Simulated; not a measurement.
# Monolayer Bi2TeSe2: surface electronic structure, part 2 of 3

Wanted: the bands by layer, the work function or ionisation potential, and valence spectra of monolayer Bi2TeSe2.

DFT, PBEsol, plane-wave PAW, default files, scalar-relativistic (the session's first sound run).

So far, gap on the k-mesh (eV): step 2 (relaxation) 1.24.

### Step 3. Layer-resolved bands, DOS and potential

The main run: bands along the zone's path, the projected DOS and the planar potential.

input.yaml

```yaml
crystal:
  lattice:
    - [4.1316475663, 0.0, 0.0]
    - [-2.0658237831, 3.5781117519, 0.0]
    - [0.0, 0.0, 22.0938882666]
  atoms:
    - { symbol: Se, position: [0.3333333333, 0.6666666667, 0.6648183468] }
    - { symbol: Bi, position: [0.0, 0.0, 0.5951195133] }
    - { symbol: Te, position: [0.6666666667, 0.3333333333, 0.5] }
    - { symbol: Bi, position: [0.3333333333, 0.6666666667, 0.4048804867] }
    - { symbol: Se, position: [0.0, 0.0, 0.3351816532] }
kpoints:
  mp_grid: { grid: [6, 6, 1] }
scf:
  occupations: { method: fermi_dirac, width: 0.02 }
  n_extra_bands: 10
hamiltonian:
  xc: pbesol
  pseudopotentials: { kind: paw }
output:
  forces: true
  write_potential: true
  volumetric_format: []
  efg: { contact_densities: true }
  dos:
    projected: true
    de: 0.05
    e_range: [-30, 12]
    method: { smearing: { sigma: 0.12, scheme: gaussian } }
  eigenstates:
    kpoints:
      - [0.33333333, 0.33333333, 0.0]
      - [0.31666667, 0.31666667, 0.0]
      - [0.3, 0.3, 0.0]
      - [0.28333333, 0.28333333, 0.0]
      - [0.26666667, 0.26666667, 0.0]
      - [0.25, 0.25, 0.0]
      # [... 40 more points ...]
      - [0.36666667, 0.26666667, 0.0]
      - [0.35, 0.3, 0.0]
    e_range: [-8.0, 6.0]
    unfold:
      supercell_matrix: [[1, 0, 0], [0, 1, 0], [0, 0, 1]]
      layers:
        axis: 3
        edges: [0.154136, 0.434332, 0.434432, 0.565567, 0.565667, 0.845863]
```

Launch:

```console
$ dft run input.yaml --threads 4 --pin off --max-ram 12288MiB --backend cpu --events-out ev --progress --plain --runs-dir out
```

Numbers of over 12 decimals in the logs are rounded to 6 here.

Log:

```text
[...]
Te, Bi: output.efg is read without spin–orbit coupling, which moves field gradients at and beside such atoms by some per cent and up to a factor of two; PAW files take it under magnetization.noncollinear and magnetization.spin_orbit
[...]
Crystal: 5 atoms, lattice volume = 326.625 Å³
Basis set: ecut = 420 eV, 6325 PW (Γ), exchange–correlation on 60×60×300 points (8 copies of the dense FFT grid, shifted against one another)
Bands: 49, of which v1, the nominal top of the filled ones, is band 39 counted from 1 (38 counted from 0)
Symmetry: 12 space group operations
[...]
k-points: 7 of 36
[...]
SCF iter   1: F=—  HF=-42235.277235 eV  |F-HF|=—  |Δ(HF+E_count)|=         —  Δρ=1.94e-3  dr2=3.09e-2  ethr=1.77e-3  ⟨swp⟩=11.3  Hψ=1684  notcnv=0
[...]
SCF iter   7: F=-42235.270968 eV  HF=-42235.270968 eV  |F-HF|=3.40e-8  |Δ(HF+E_count)|=   6.96e-7  Δρ=3.09e-6  dr2=6.36e-8  ethr=1.28e-10  ⟨swp⟩=19.7  Hψ=3190  notcnv=0
SCF 1 converged in 7 iterations: F = -42235.270968 eV  dr2 = 6.36e-8
[...]
NSCF: frozen V_eff on 48 k-points
[...]
SCF converged after 7 iterations
Free energy (F): -42235.270968 eV
[...]
Internal energy: -42235.270968 eV  (E = F + TS)
E sigma→0 (E₀):  -42235.270968 eV
Fermi energy:    1.360846 eV
[...]
--- Forces (eV/Å), atoms counted from 1 ---
  atom   1  Se     0.00000000     0.00000000     0.07577568
  atom   2  Bi    -0.00000000    -0.00000000     0.08037475
  atom   3  Te     0.00000000     0.00000000     0.00000000
  atom   4  Bi     0.00000000     0.00000000    -0.08037475
  atom   5  Se    -0.00000000    -0.00000000    -0.07577568
  max |Σ_I F_I| component: 4.63e-17 eV/Å
--- PAW observables at the nuclei: V_zz in 10²¹ V/m², potentials from the cell's mean, atoms counted from 1 ---
  atom   1  Se V_zz =    -3.792308   η = 0.0000   by run symmetry: allowed
            electrostatic potential = -4703.257936 V   contact ρ = 262407.825795 e/Å³
  atom   2  Bi V_zz =    +1.779989   η = 0.0000   by run symmetry: allowed
            electrostatic potential = -17819.480126 V   contact ρ = 17884190.847403 e/Å³
  atom   3  Te V_zz =   +18.056714   η = 0.0000   by run symmetry: allowed
            electrostatic potential = -8639.589259 V   contact ρ = 1466655.256051 e/Å³
  atom   4  Bi V_zz =    +1.779989   η = 0.0000   by run symmetry: allowed
            electrostatic potential = -17819.480126 V   contact ρ = 17884190.847403 e/Å³
  atom   5  Se V_zz =    -3.792308   η = 0.0000   by run symmetry: allowed
            electrostatic potential = -4703.257936 V   contact ρ = 262407.825795 e/Å³
--- Band table (eV; the first three rows and the last of 7) ---
  k-point 0: bands = [... 35 lower, -0.0076, 0.2676, 0.6042, 0.6042, 1.9604, 2.7576, 2.7576, 3.5497, ... 6 higher]
  k-point 1: bands = [... 35 lower, -0.5909, 0.4183, 0.5332, 0.7253, 2.3135, 3.0339, 3.0983, 3.7688, ... 6 higher]
  k-point 2: bands = [... 35 lower, -0.8474, -0.3667, 0.2904, 0.3622, 2.3823, 3.3520, 3.3660, 4.3357, ... 6 higher]
  k-point 6: bands = [... 35 lower, -1.7840, -0.5456, 0.2671, 0.2671, 2.9821, 3.5059, 3.5059, 5.2719, ... 6 higher]
```

The job ended after 12 s (4 threads of Intel Xeon Platinum 8259CL at 2.50GHz (Skylake/Cascade Lake), shared host; peak memory 1 GiB).

Numbers from this step:

```
free energy                                                         : -42235.2710 eV
zero of energy                                                      : valence-band maximum
share of occupied states in no projected shell                      : 0.0042 of the occupied states in the window
ionisation potential, upper face                                    : 5.851 eV
upper vacuum level less the lowest empty level (Kohn–Sham affinity) : 4.648 eV
ionisation potential, lower face                                    : 5.851 eV
gap on the path                                                     : 1.203 eV
```

A(k,E), total over k along the path and E. Zero: valence-band maximum.

Ten even steps from '0' (0.0 eV⁻¹) to '9' (5.7 eV⁻¹), each cell a mean:
```
555554210000000002432111113245
112211343100000122345444564311
000022102320002334333333210000
110001222457674331111100001221
556765553221213444555555544455
111112234544554322111111233111
000000001133232222222222100000
000000000000100000000000000000
000000011111111111000000000000
333334444677777764443111122333
233443323234543113223455543322
221100134579998643442222222222
001223445753334665433333321000
432135544220002234554433334544
125753132100000121223343333321
442113420000000002112233445444
334442000000000000121000001233
221000000000000000001222222222
000000000000000000000000000000
000000000000000000000000000000
000000000000000000000000000000
000000000000000000000000000000
```
Columns: k along the path (Å⁻¹) from 0 to 2.40; rows upwards: E (eV) from -7.06 to 4.98.

A(k,E), top over k along the path and E. Zero: valence-band maximum.

Ten even steps from '_' (0.00 eV⁻¹) to '@' (2.60 eV⁻¹), each cell a mean:
```
======------::____________________..::::............::::--==
......::....::--::______________..::::------::::--==--::....
________....____::::..______..::::--::::::::::::..__________
....________::::::--==++++++--::::..________________........
==++****++======::..........::----================----======
......__..::::::--==--======--::::......________..----......
________________....::::..::::::::......::::::::..__________
____________________________________________________________
________________......________....__________________________
::::::::::--------======--========::--::::..____....::::::::
..::::----::::......::--++==::....::....::--------::::::....
......______..::--==**@@@@@@%%**==------::..................
____..::::::----==**==::::::==++++==----------::::::..______
==--::..::==++==--::..______..::::----====----------========
..::==**++--..::::..____________....::::::::--::--::::::::..
----::....::--..__________________......::::::--------------
::::::----..________________________....______________..::::
......__________________________________....................
____________________________________________________________
____________________________________________________________
____________________________________________________________
____________________________________________________________
```
Columns: k along the path (Å⁻¹) from 0 to 2.40; rows upwards: E (eV) from -7.06 to 4.98.

A(k,E), middle over k along the path and E. Zero: valence-band maximum.

Ten even steps from '0' (0.00 eV⁻¹) to '9' (2.17 eV⁻¹), each cell a mean:
```
444443200000000003432111124234
011211243100000122245544563210
000011002220002223332333200000
100000122345553231000000000111
233332222111212322222233322222
000001112333333111000000111000
000000000123232111111111000000
000000000000100000000000000000
000000011111111110000000000000
333334444679997765553211122333
233443333222122112223555543322
221000122222223321222222222222
000112332323332342111111110000
111123212220001113332211112211
013421132100000011122333322210
342013420000000002111122233333
444542000000000000121000001244
111000000000000000001222222211
000000000000000000000000000000
000000000000000000000000000000
000000000000000000000000000000
000000000000000000000000000000
```
Columns: k along the path (Å⁻¹) from 0 to 2.40; rows upwards: E (eV) from -7.06 to 4.98.

Peaks of A(k,E) at the labelled points: for each region the eleven nearest the zero at most, each over 6 % of that point's highest, and the highest may be left out; weight and spread sum the levels within three half widths or 0.3 eV, so near peaks share levels. Peaks of the spectral function, the first 40 of 87 rows:

| point | weight on | E (eV) | A (1/eV) | weight near the peak | rms spread of levels (eV) |
| --- | --- | --- | --- | --- | --- |
| K | total | -4.46 | 3.366 | 1 | 0 |
| K | total | -3.82 | 6.667 | 2 | 0 |
| K | total | -3.4 | 3.649 | 1 | 0 |
| K | total | -2.5 | 6.476 | 2 | 0 |
| K | total | -1.26 | 3.336 | 1 | 0 |
| K | total | -0.46 | 6.43 | 2 | 0 |
| K | total | 2.26 | 3.438 | 1 | 0 |
| K | total | 2.78 | 6.501 | 2 | 0 |
| K | total | 4.56 | 3.567 | 1 | 0 |
| K | total | 4.96 | 6.569 | 2 | 0 |
| K | top | -4.46 | 1.232 | 0.371 | 0 |
| K | top | -3.82 | 1.606 | 0.463 | 0 |
| K | top | -3.4 | 1.636 | 0.474 | 0 |
| K | top | -2.5 | 2.775 | 0.86 | 0 |
| K | top | -1.26 | 1.007 | 0.299 | 0 |
| K | top | -0.46 | 2.012 | 0.625 | 0 |
| K | top | 2.26 | 1.478 | 0.434 | 0 |
| K | top | 2.78 | 2.526 | 0.776 | 0 |
| K | top | 4.56 | 1.265 | 0.356 | 0 |
| K | top | 4.96 | 2.236 | 0.68 | 0 |
| K | middle | -4.44 | 0.901 | 0.257 | 0 |
| K | middle | -3.82 | 3.453 | 1.073 | 0 |
| K | middle | -2.5 | 0.924 | 0.279 | 0 |
| K | middle | -1.26 | 1.321 | 0.401 | 0 |
| K | middle | -0.46 | 2.404 | 0.749 | 0 |
| K | middle | 2.26 | 0.48 | 0.132 | 0 |
| K | middle | 2.78 | 1.444 | 0.447 | 0 |
| K | middle | 4.56 | 1.035 | 0.287 | 0 |
| K | middle | 4.96 | 2.093 | 0.64 | 0 |
| Γ | total | -1.9 | 3.51 | 1 | 0 |
| Γ | total | -1.2 | 12.12 | 4 | 0.028 |
| Γ | total | -0.72 | 4.304 | 2 | 0.138 |
| Γ | total | -0.46 | 4.33 | 2 | 0.138 |
| Γ | total | -0.12 | 6.868 | 2 | 0 |
| Γ | total | 1.24 | 3.399 | 1 | 0 |
| Γ | total | 2.04 | 6.57 | 2 | 0 |
| Γ | total | 2.86 | 4.689 | 3 | 0.095 |
| Γ | total | 3.02 | 7.107 | 3 | 0.095 |
| Γ | top | -1.9 | 0.998 | 0.269 | 0 |
| Γ | top | -1.2 | 5.593 | 1.857 | 0.028 |

The DOS has structure finer than the step of the table below, so its rows give means over 1 eV, whole bins alone (the curve runs from -24.4 to 6.06 eV). Peaks (eV: height): total -22.5: 85.3; Se 4p -2.5: 4.05, -2.0: 3.43, -1.1: 3.14, -0.2: 4.02; Bi 6p -2.5: 2.69, 2.4: 3.96, 2.7: 3.94, 4.5: 2.77; Te 5p -3.7: 1.33, -1.1: 1.81, -0.2: 2.94, 4.5: 1.37; Bi 6s -12.1: 1.02, -10.7: 1.17, -10.2: 2.24, -9.4: 2.10.

The DOS by E, zero at the valence-band maximum; means over each step; 7 of 8 lines; values in states/eV/cell:

```
E (eV)   total    Se 4p    Bi 6p    Te 5p    Bi 6s    Se 4s    Te 5s
   -23    11.3  0.00811   8.7e-4  0.00392   6.9e-5  0.00578  0.00158
   -22    8.71  0.00529   6.1e-4  0.00260   4.3e-5  0.00306   8.9e-4
   -21       0        0        0        0        0        0        0
   -20       0        0        0        0        0        0        0
   -19       0        0        0        0        0        0        0
   -18       0        0        0        0        0        0        0
   -17       0        0        0        0        0        0        0
   -16       0        0        0        0        0        0        0
   -15       0        0        0        0        0        0        0
   -14   0.113  0.00296  0.00326   9.1e-4   0.0447   0.0500   0.0106
   -13    1.87   0.0510    0.150   0.0324    0.568     1.00   0.0675
   -12    2.02   0.0304    0.190   0.0127    0.277     1.49   0.0179
   -11    1.94   0.0337    0.210   0.0293    0.442    0.419    0.796
   -10    2.08    0.114   0.0614   0.0846     1.26    0.328    0.231
    -9    1.53   0.0698   0.0688   0.0379    0.677    0.221    0.456
    -8   0.424   0.0228   0.0109  0.00198    0.192   0.0716    0.124
    -7  0.0135   8.5e-4   1.3e-4        0  0.00591  0.00275  0.00383
    -6       0        0        0        0        0        0        0
    -5   0.511    0.111    0.227    0.158   4.8e-4   0.0110   7.4e-4
    -4    2.16    0.553    0.919    0.618   0.0161   0.0280   0.0105
    -3    4.12     1.78     1.52    0.618   0.0421   0.0726   0.0539
    -2    4.35     2.35     1.30    0.490   0.0395   0.0681   0.0528
    -1    3.53     2.03    0.192     1.13    0.102  0.00808  0.00902
     0    3.33     1.67    0.113     1.22    0.260  0.00622  0.00161
     1   0.181   0.0279    0.119   9.0e-5  0.00115   0.0105   0.0143
     2    3.50     1.07     2.05   0.0124   0.0168   0.0814    0.102
     3    3.41     1.01     1.84    0.259   0.0344   0.0534   0.0274
     4    3.17    0.411     1.43    0.646  0.00601   0.0319  0.00232
     5    3.51    0.437     1.10    0.510   9.9e-4   0.0200  0.00459
```

Sums over each group's atoms; a table of it gives point samples, which can step over narrow peaks. The DOS of the group by E, zero at the valence-band maximum; 7 of 12 lines; values in states/eV:

```
E (eV)  layer 3: Te 5p  layer 1: Se 4p  other layers: Se 4p  layer 2: Bi 6p  other layers: Bi 6p  layer 2: Bi 6s  other layers: Bi 6s
   -14               0          5.8e-6               5.8e-6               0                    0          9.8e-5               9.8e-5
   -12          0.0167          0.0234               0.0234           0.144                0.144           0.216                0.216
   -10          0.0373          0.0257               0.0257          0.0266               0.0266           0.285                0.285
    -8         0.00475          0.0299               0.0299          0.0139               0.0139           0.255                0.255
    -6               0               0                    0               0                    0               0                    0
    -4           0.134          0.0430               0.0430          0.0801               0.0801          6.3e-4               6.3e-4
    -2           0.903            1.33                 1.33           0.839                0.839          0.0182               0.0182
     0           0.997           0.738                0.738          0.0396               0.0396           0.104                0.104
     2         0.00195           0.272                0.272           0.661                0.661         0.00399              0.00399
     4           0.901           0.282                0.282            1.04                 1.04         0.00422              0.00422
     6         0.00309          8.3e-4               8.3e-4         0.00934              0.00934          1.3e-4               1.3e-4
```

Simulated valence spectra by photon energy, shown to 13 eV, since a deeper line would dwarf them at some energies; the 100 % can be that line's tail at the edge; this run's widths, added to any smearing of the DOS itself: Gaussian 0.6 eV, Lorentzian 0.2 eV. Table of intensity by binding energy, zero at the valence-band maximum; values in % of the maximum within 13 eV:

```csv
binding energy (eV),21.2 eV,100 eV,1486.7 eV,5414.7 eV
-1.0,3.18,1.51,3.29,2.43
-0.5,12.2,4.74,12.3,8.80
0.0,64.5,23.4,64.8,46.4
0.5,97.8,35.4,97.4,68.5
1.0,79.0,29.1,75.4,50.6
1.5,80.0,31.7,72.3,51.5
2.0,94.3,39.0,83.1,64.6
2.5,95.6,40.2,83.4,67.7
3.0,78.1,32.6,69.0,59.8
3.5,71.2,28.8,62.7,57.2
4.0,39.3,15.7,35.3,33.9
4.5,30.2,12.4,27.4,27.1
5.0,10.7,4.98,10.1,10.0
5.5,2.54,1.87,2.89,2.81
6.0,1.32,1.53,1.93,1.94
6.5,0.944,1.60,1.83,1.94
7.0,0.842,2.24,2.52,2.95
7.5,1.44,6.26,7.53,9.77
8.0,2.49,12.0,14.9,19.9
8.5,3.51,15.7,20.4,27.7
9.0,5.61,25.7,33.3,45.0
9.5,9.45,44.3,57.2,77.5
10.0,5.01,35.9,49.5,68.3
10.5,-,42.1,54.9,74.9
11.0,-,52.7,57.4,74.5
11.5,-,41.5,38.1,46.1
12.0,-,91.7,78.1,90.8
12.5,-,83.2,73.8,87.6
```

Maxima picked by a test of local sharpness, so broad peaks and shoulders can be missing; peaks within 0.45 eV of a curve's cut are left out. Valence peaks, by row:

| photon energy (eV) | binding energy (eV) | height (% of the maximum within 13 eV) | main shell | its share (%) |
| --- | --- | --- | --- | --- |
| 21.2 | 9.514 | 9.544 | Bi 6s | 42 |
| 21.2 | 2.314 | 98.47 | Se 4p | 63.85 |
| 21.2 | 0.4144 | 100 | Se 4p | 65.15 |
| 100 | 22.51 | 5652 | Bi 5d | 99.98 |
| 100 | 12.16 | 100 | Se 4s | 90.68 |
| 100 | 10.86 | 54.59 | Se 4s | 45.46 |
| 100 | 9.564 | 44.78 | Se 4s | 47.76 |
| 100 | 2.314 | 41.22 | Se 4p | 54.15 |
| 100 | 0.4144 | 36.16 | Se 4p | 63.97 |
| 1487 | 22.51 | 2625 | Bi 5d | 99.96 |
| 1487 | 12.16 | 85.7 | Se 4s | 82.29 |
| 1487 | 10.81 | 62.09 | Te 5s | 39.31 |
| 1487 | 9.564 | 58.01 | Bi 6s | 36.36 |
| 1487 | 2.264 | 85.89 | Se 4p | 61.3 |
| 1487 | 0.4144 | 100 | Se 4p | 54.35 |
| 5415 | 22.51 | 2253 | Bi 5d | 99.96 |
| 5415 | 12.16 | 100 | Se 4s | 77.49 |
| 5415 | 10.76 | 82 | Te 5s | 38.09 |
| 5415 | 9.564 | 78.58 | Bi 6s | 46.15 |
| 5415 | 3.264 | 60.55 | Bi 6p | 45.78 |
| 5415 | 2.364 | 68.36 | Bi 6p | 41.86 |
| 5415 | 0.3644 | 70.83 | Te 5p | 44.07 |

From the valence-band maximum. The planar mean, electrostatic potential by z:

```
z (Å)  planar mean, electrostatic potential (eV)
  0.0                                       5.85
  0.5                                       5.85
  1.0                                       5.85
  1.5                                       5.85
  2.0                                       5.85
  2.5                                       5.85
  3.0                                       5.85
  3.5                                       5.85
  4.0                                       5.85
  4.5                                       5.84
  5.0                                       5.82
  5.5                                       5.73
  6.0                                       5.30
  6.5                                       3.28
  7.0                                     -0.225
  7.5                                      -1.65
  8.0                                      -3.53
  8.5                                      -8.35
  9.0                                      -12.0
  9.5                                      -5.82
 10.0                                     -0.488
 10.5                                      -1.16
 11.0                                       1.91
 11.5                                     -0.707
 12.0                                     -0.659
 12.5                                      -4.17
 13.0                                      -11.5
 13.5                                      -9.62
 14.0                                      -3.99
 14.5                                      -1.93
 15.0                                     -0.558
 15.5                                       2.44
 16.0                                       5.11
 16.5                                       5.69
 17.0                                       5.81
 17.5                                       5.84
 18.0                                       5.85
 18.5                                       5.85
 19.0                                       5.85
 19.5                                       5.85
 20.0                                       5.85
 20.5                                       5.85
 21.0                                       5.85
 21.5                                       5.85
```

The intensity has structure finer than the step of the table below, so its rows give means over 2 eV, whole bins alone (the curve runs from -24.4 to 1.46 eV). Peaks (eV: height): Se K-beta valence -1.7: 100.0; Se K-beta valence, E along x -1.8: 95.3; Se K-beta valence, E along y -1.8: 95.3; Se K-beta valence, E along z -1.3: 111; Se L3-N1 -12.2: 99.7.

Shapes are the site's partial DOS without matrix elements, which overweights lines from ligand s bands. The intensity by emission energy less the core level's binding energy, zero at the valence-band maximum; means over each step; values in % of the unpolarised maximum:

```csv
emission energy less the core level's binding energy (eV),Se K-beta valence,"Se K-beta valence, E along x","Se K-beta valence, E along y","Se K-beta valence, E along z",Se L3-N1
-22,0.805,0.807,0.807,0.801,0.752
-20,0.823,0.819,0.819,0.830,0.823
-18,1.04,1.03,1.03,1.05,1.47
-16,1.48,1.46,1.46,1.53,3.70
-14,2.68,2.56,2.56,2.93,26.5
-12,4.55,4.71,4.71,4.21,75.5
-10,6.96,7.67,7.67,5.54,31.1
-8,8.37,8.53,8.53,8.03,9.99
-6,16.6,17.2,17.2,15.4,2.62
-4,52.5,54.5,54.5,48.4,3.61
-2,95.5,91.7,91.7,103,4.52
0,68.5,64.6,64.6,76.3,1.14
```

Sums over each group's atoms; left-over states aren't shared out by site. Site centres, by row:

| group | element | shell | occupied states | centre of occupied part (eV) | centre up to the window's top (eV) |
| --- | --- | --- | --- | --- | --- |
| layer 1 | Se | 4s | 1.892 | -11.3 | -10.6 |
| layer 1 | Se | 4p | 4.417 | -2.131 | -0.8342 |
| layer 2 | Bi | 6s | 1.963 | -9.395 | -9.214 |
| layer 2 | Bi | 6p | 2.485 | -4.051 | 0.07463 |
| layer 2 | Bi | 5d | 9.998 | -22.49 | -22.49 |
| layer 3 | Te | 5s | 1.838 | -9.661 | -8.754 |
| layer 3 | Te | 5p | 4.445 | -2.158 | -0.6181 |
| other layers | Bi | 6s | 1.963 | -9.395 | -9.214 |
| other layers | Bi | 6p | 2.485 | -4.051 | 0.07463 |
| other layers | Bi | 5d | 9.998 | -22.49 | -22.49 |
| other layers | Se | 4s | 1.892 | -11.3 | -10.6 |
| other layers | Se | 4p | 4.417 | -2.131 | -0.8342 |

[end of part 2 of 3]

[Logs are printed without paths, hosts, clocks, repeated set-up lines and the standing remarks that a program may print on its own settings, such as how far it seeks lower states.]

[Hosts, paths, dates, database ids (printed as entryN), source tags and the programs' standing remarks are cut or masked in the printed files.]

[Maps of the electrostatic potential energy from the program leave out the sawtooth potential of an applied field or a dipole correction, so their vacuum need not be flat; work functions include it.]
